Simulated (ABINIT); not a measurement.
An input for ABINIT 10.8.3 (MoSe2 (P6_3/mmc)):

```
acell 3*1.0 Angstrom
rprim 
  3.287999999975 0.000000000006 0.000000000000
  -1.643999999993 2.847491527619 0.000000000000
  0.000000000000 0.000000000000 12.900000000000
ntypat 2
znucl 42 34
natom 6
typat 1 1 2 2 2 2
xred 
  0.333333333333 0.666666666667 0.250000000000
  0.666666666667 0.333333333333 0.750000000000
  0.333333333333 0.666666666667 0.625000000000
  0.666666666667 0.333333333333 0.125000000000
  0.333333333333 0.666666666667 0.875000000000
  0.666666666667 0.333333333333 0.375000000000
pp_dirpath "pseudos"
pseudos "Mo.upf, Se.upf"
ecut 48
ngkpt 3 3 1
nshiftk 1
shiftk 0 0 0
kptopt 1
chksymbreak 0
iscf -2
irdden 1
istwfk *1
nband 225
nbdbuf 20
tolwfr 1e-09
nstep 60
prtvol 0
indata_prefix "in"
outdata_prefix "out"
tmpdata_prefix "tmp"
```

The database entry behind the starting cell has ideal inner coordinates that were not refined, so it need not match the best structure at ambient conditions.

```sh
OMP_NUM_THREADS=2 mpirun -n 3 abinit run.abi > log
```

Question: Estimate wall time and host memory on 3 MPI ranks of Arm Neoverse V1, shared host.

It took 1.7 min; on shared hardware allow 52 s to 3.4 min. Peak host memory was 0.4 GiB.

[Paths, hosts, dates, memory and timing lines, banners, echoed tables and standing remarks are left out of the program output.]

[Logs are printed without paths, hosts, clocks, repeated set-up lines and the standing remarks that a program may print on its own settings, such as how far it seeks lower states.]

[Runs of the session that timed out or met a known fault of the program may be left out.]

[Hosts, paths, dates, database ids (printed as entryN), source tags and the programs' standing remarks are cut or masked in the printed files.]

[G0W0 gaps are taken among the corrected bands and points alone; a level outside them can change the order at an edge.]

[Where the unnamed code stands beside ABINIT at settings called matched, ABINIT's density can come from a denser mesh and the files from another edition; pairs whose starting gaps differed by over 0.03 eV were left out, so agreement reads better than it is.]
